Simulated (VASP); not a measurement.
# Band gap of MgO from an r²SCAN hybrid with exact-exchange share 1/ε∞, predicted from a PBE hybrid

Crystalline rock-salt MgO serves as a tunnel barrier, and the barrier height depends on its gap. A self-consistent hybrid calculation is costly. If a semilocal r²SCAN gap and one hybrid built on PBE are already at hand, can they predict the gap of a hybrid built on r²SCAN, with the share of exact exchange set to $1/\varepsilon_\infty$? And how near does that gap come to measurement?

The computed band edges both lie at $\Gamma$, so the gap is direct. Starting structures of one or more of the runs came from the Crystallography Open Database.

| quantity | symbol | value | unit | origin |
| --- | --- | --- | --- | --- |
| k-point mesh of the calculation | $\mathbf{k}$ | 6×6×6 | – | setting of the run |
| k meshes: PBE, r²SCAN, PBE hybrid | $\mathbf{k}'$ | 8×8×8; 8×8×8; 6×6×6 | – | settings of the runs |
| band edges (direct gap): valence top, conduction bottom (fractional k) | $\mathbf{k}_v, \mathbf{k}_c$ | (0, 0, 0), (0, 0, 0) | – | computed [1] |
| PBE gap | $E_{PBE}$ | 4.740 | eV | computed [1] |
| share of exact exchange in the PBE hybrid | $\alpha_P$ | 0.25 | – | setting of the run |
| gap of that hybrid | $E_{PBE}(\alpha_P)$ | 7.199 | eV | computed [2] |
| r²SCAN gap (generalised Kohn-Sham) | $E_{r}$ | 5.618 | eV | computed [3] |
| share in the r²SCAN hybrid, set to 1/ε∞ of a field-response run | $\alpha$ | 0.318 | – | setting of the run |
| measured electronic dielectric constant, as context (high-frequency dielectric constant) | $\varepsilon_\infty^{exp}$ | 2.95 | – | measured [4] |
| cubic lattice constant of the cell used | $a$ | 4.21 | Å | from the cell |
| measured lattice constant (cubic lattice constant of substrate) | $a_{exp}$ | 4.2120 | Å | measured [5] |

[1] Computed: VASP 6.6.1, plane waves and PAW, Kohn-Sham DFT, PBE.

[2] Computed: VASP 6.6.1, plane waves and PAW, Kohn-Sham DFT, PBE0.

[3] Computed: VASP 6.6.1, plane waves and PAW, Kohn-Sham DFT, r2SCAN.

[4] Measured: "Infrared Optical Properties of Ferropericlase (Mg1-xFexO): Experiment and Theory" (2007, arXiv:0704.2267); 295 K; infrared reflectance, oscillator fit; wedged single crystal slab.

[5] Measured: "Fully strained epitaxial Ti_{1-x}Mg_xN(001) layers" (2019, arXiv:1901.10525); XRD reciprocal space map, 113 reflection; commercial single-crystal MgO(001) substrate.

## A student's solution (contains an error)

> The share of exact exchange is $\alpha=1/\varepsilon_\infty=0.318$. Exact exchange opens the gap by this share, so
>
> $$E_r(\alpha)=E_r(1+\alpha)=5.618\ \text{eV}\times(1+0.3180)=7.405\ \text{eV}.$$

## The opening is not a fraction of the gap

*Tutor's comments.* The choice of $\alpha$ is sound, but $\alpha$ has been multiplied by the wrong energy. It is a share of an exchange operator, and must multiply the change in gap caused by replacing all semilocal exchange. Units cannot reveal the slip, since both quantities are energies.

The PBE hybrid reveals it. The student's rule would open the PBE gap by a quarter of 4.740 eV, about 1.2 eV. The computed opening is $7.199-4.740=2.459$ eV, twice as much.

## Why the share is $1/\varepsilon_\infty$

Start from the GW self-energy, with $\hbar=1$ and orbitals $\varphi_n$ of one spin:

$$\Sigma(\omega)=\frac{i}{2\pi}\int d\omega'\,e^{i\omega'\eta}\,G(\omega+\omega')\,W(\omega').$$

Write $W=v+W_p$, where $v$ is the bare Coulomb interaction and

$$G(\omega)=\sum_n\frac{\varphi_n(\mathbf r)\varphi_n^*(\mathbf r')}{\omega-\varepsilon_n\mp i\eta},\qquad W_p(\omega)=\sum_s a_s\left[\frac{1}{\omega-\Omega_s+i\eta}-\frac{1}{\omega+\Omega_s-i\eta}\right].$$

The upper sign is for occupied states, and $\Omega_s$ are the energies of the charge excitations. For the $v$ part, the contour is closed in the upper half-plane. Only occupied states contribute, which gives bare exchange, $-\sum_{\rm occ}\varphi_n\varphi_n^*v$.

For the $W_p$ part, close the contour below for occupied states and above for empty ones, so that only a pole of $W_p$ is enclosed:

$$\Sigma_p(\omega)=\sum_s a_s\left[\sum_{\rm occ}\frac{\varphi_n\varphi_n^*}{\omega-\varepsilon_n+\Omega_s}+\sum_{\rm empty}\frac{\varphi_n\varphi_n^*}{\omega-\varepsilon_n-\Omega_s}\right].$$

The static approximation neglects $\omega-\varepsilon_n$ beside $\Omega_s$. Since $W_p(0)=-2\sum_s a_s/\Omega_s$, the brackets become $-\tfrac12W_p(0)$ for occupied and $+\tfrac12W_p(0)$ for empty states. Completeness, $\sum_n\varphi_n\varphi_n^*=\delta(\mathbf r-\mathbf r')$, then gives the COHSEX form

$$\Sigma=-\sum_{\rm occ}\varphi_n(\mathbf r)\varphi_n^*(\mathbf r')\,W(\mathbf r,\mathbf r';0)+\tfrac12\,\delta(\mathbf r-\mathbf r')\,W_p(\mathbf r,\mathbf r';0).$$

At long range in a cubic insulator $W(0)\to v/\varepsilon_\infty$, with the ions held fixed. The nonlocal term is then $1/\varepsilon_\infty$ times bare exchange. A global hybrid has $\alpha$ times bare exchange there, which suggests $\alpha=1/\varepsilon_\infty$. Using this share at short range too, and letting semilocal terms stand for the local part, is a further approximation.

## Two lines with a common end

The hybrid Hamiltonian is

$$h_\alpha=h_0+\alpha\,(V_F-v_x),$$

with $V_F$ the exact and $v_x$ the semilocal exchange operator. With orbitals held fixed, its expectation values at the conduction edge $c$ and valence edge $v$ give

$$E(\alpha)=E(0)+\alpha S,\qquad S=\langle c|V_F-v_x|c\rangle-\langle v|V_F-v_x|v\rangle,$$

$$\langle n|V_F|n\rangle=-\sum_{m\,\rm occ}\iint\varphi_n^*(\mathbf r)\varphi_m(\mathbf r)\,v(\mathbf r,\mathbf r')\,\varphi_m^*(\mathbf r')\varphi_n(\mathbf r')\,d\mathbf r\,d\mathbf r'.$$

Exact exchange lowers occupied states, which overlap strongly with the occupied set, much more than empty ones. Semilocal exchange largely misses this discontinuity.

At $\alpha=1$ no semilocal exchange is left. Hybrids on PBE and on r²SCAN then solve the same equations, apart from their correlation parts. Neglecting that difference gives both the same end gap $E_1$:

$$S_{PBE}=\frac{E_{PBE}(\alpha_P)-E_{PBE}}{\alpha_P},\qquad E_1=E_{PBE}+S_{PBE},$$

$$E_r(\alpha)=E_r+\alpha S_r,\qquad S_r=E_1-E_r=S_{PBE}-(E_r-E_{PBE}).$$

The r²SCAN slope is smaller by the head start of its gap.

## The working redone

The dielectric constant behind the share is

$$\varepsilon_\infty=\frac1\alpha=\frac1{0.3180}=3.14.$$

The PBE line has the slope and end point

$$S_{PBE}=\frac{(7.199-4.740)\ \text{eV}}{0.2500}=9.836\ \text{eV},$$

$$E_1=(4.740+9.836)\ \text{eV}=14.58\ \text{eV}.$$

The r²SCAN line follows:

$$S_r=(14.58-5.618)\ \text{eV}=8.962\ \text{eV},$$

$$E_r(\alpha)=(5.618+0.3180\times8.962)\ \text{eV}=8.468\ \text{eV}.$$

Keeping PBE's slope instead would count the head start in full:

$$E_r'(\alpha)=(5.618+0.3180\times9.836)\ \text{eV}=8.746\ \text{eV}.$$

The PBE hybrid at the same share gives

$$E_{PBE}(\alpha)=(4.740+0.3180\times9.836)\ \text{eV}=7.868\ \text{eV}.$$

The head start of r²SCAN is worth a share of exact exchange in PBE of

$$\alpha_{eq}=\frac{(5.618-4.740)\ \text{eV}}{9.836\ \text{eV}}=0.089.$$

| step | symbol | value | unit |
| --- | --- | --- | --- |
| dielectric constant behind the share | $\varepsilon_\infty$ | 3.14 | – |
| slope of the PBE line | $S_{PBE}$ | 9.836 | eV |
| gap at full exact exchange | $E_1$ | 14.58 | eV |
| slope of the r²SCAN line | $S_r$ | 8.962 | eV |
| predicted gap | $E_r(\alpha)$ | 8.468 | eV |
| gap if PBE's slope were used | $E_r'(\alpha)$ | 8.746 | eV |
| gap of the PBE hybrid at the same share | $E_{PBE}(\alpha)$ | 7.868 | eV |
| share at which the PBE hybrid would reach the r²SCAN gap | $\alpha_{eq}$ | 0.089 | – |

| quantity | this estimate | held against | unit | estimate less reference |
| --- | --- | --- | --- | --- |
| predicted gap, against the self-consistent r²SCAN hybrid | 8.468 | 8.391 (a) | eV | +0.077 (+0.9 %) |
| with PBE's slope, same reference | 8.746 | 8.391 (a) | eV | +0.36 (+4.2 %) |
| gap, against measurement (band gap, literature experiment) | 8.468 | 7.8 (b) | eV | +0.67 (+8.6 %) |
| PBE hybrid at the same share, beside the same measurement | 7.868 | 7.8 (b) | eV | +0.068 (+0.9 %) |

(a) Full calculation: VASP 6.6.1, plane waves and PAW, Kohn-Sham DFT, r2SCAN-EpsX.

(b) Measured: "Large Enhancements in Optical and Piezoelectric Properties in Ferroelectric Zn1-xMgxO Thin Films through Engineering Electronic and Ionic Anharmonicities" (2023, arXiv:2304.14532); Literature value quoted in passing; temperature and method not stated.

## What the interpolation misses

The prediction lies 0.077 eV above the self-consistent r²SCAN hybrid. With PBE's slope the excess is 0.36 eV, so the common end point matters.

The different k meshes explain little of the remainder. Let the change of mesh shift a hybrid gap by $d+\alpha f$, where $f$ comes from exact exchange. The prediction moves by $\alpha(d/\alpha_P+f)$ and the reference by $d+\alpha f$. The exchange part cancels, leaving $(\alpha/\alpha_P-1)d\approx0.3\,d$. For $d$ of a few hundredths of an eV this is about 0.01 eV.

Orbital relaxation bends the lines, but a common bend also nearly cancels. If both curves contain $c\alpha^2$, the extrapolated $E_1$ is wrong by $-(1-\alpha_P)c$, while the straight r²SCAN line misses the curve by $(1-\alpha)\alpha c$. The net error is $\alpha(\alpha_P-\alpha)c\approx-0.02\,c$. Explaining the miss would take $c\approx-4$ eV, which is no slight bend.

This argument leaves unequal bending or the neglected correlation difference. An r²SCAN end point roughly 0.2 eV below PBE's would suffice; that this is the cause is a conjecture.

## What the measured gap contains

The predicted gap is 0.67 eV above the measured 7.8 eV. The self-consistent hybrid is also about 0.6 eV too high, so most of the miss belongs to the hybrid or to the comparison, not to the interpolation.

The measured value is a literature figure quoted without temperature or method. It includes zero-point and thermal lowering, absent from the fixed-lattice calculation. In polar oxides of light atoms this is roughly a few tenths of an eV. An optical value would also be lowered by exciton binding, roughly a tenth of an eV or less. Both effects have the right sign and could account for much of the difference.

The share acts the other way. The measured $\varepsilon_\infty=2.95$ would raise $\alpha$ by about 0.02 and the gap by about 0.2 eV. At the share used, r²SCAN's remaining head start over the PBE hybrid is $8.468-7.868=0.600$ eV, more than enough to offset that deficit.

The straight-line estimate for the PBE hybrid at the same share lies only 0.068 eV above the measured value. That agreement probably rests partly on cancellation, with the low starting gap standing in for the missing lattice lowering. The student's 7.405 eV is also nearer to measurement than the correct working, so measurement alone would not have exposed the error.

## Range of validity

- **Temperature:** The formula gives a fixed-lattice gap. Zero-point motion matters even at absolute zero, and an electron–phonon calculation must supply its effect and the thermal shift.
- **Size:** The crystal must be thick enough for bulk screening. In films a few atomic layers thick or in small clusters, screening depends on position, and GW for the actual geometry takes over.
- **Doping:** The material must be an insulator. Free carriers screen exchange at long range, so a constant share fails there; GW with carrier screening is needed.
- **Coupling:** The static step requires $|\omega-\varepsilon_n|\ll\Omega_s$. With a gap near 8 eV and charge excitations in oxides at roughly 20 eV, this is only moderately met in MgO. Frequency-dependent GW removes the restriction; strongly correlated open shells may need methods beyond GW.
- **Share:** The interpolation is safest for $\alpha$ near $\alpha_P$, in an insulator whose band edges keep their character along the line. Elsewhere the self-consistent hybrid must be calculated.

Measured cost of this study's runs, whether or not they are used above (VASP, SCF and bands, MgO, 2 atoms, cutoff 460 eV), all on 4 MPI ranks of Intel Xeon Platinum 8375C at 2.90GHz (Ice Lake), shared host:

| level | k-mesh | wall time |
| --- | --- | --- |
| PBE | 8×8×8 | 7.6 s |
| r2SCAN | 8×8×8 | 23 s |
| PBE0 | 6×6×6 | 3.2 min |
| – | 6×6×6 | 3.5 min |
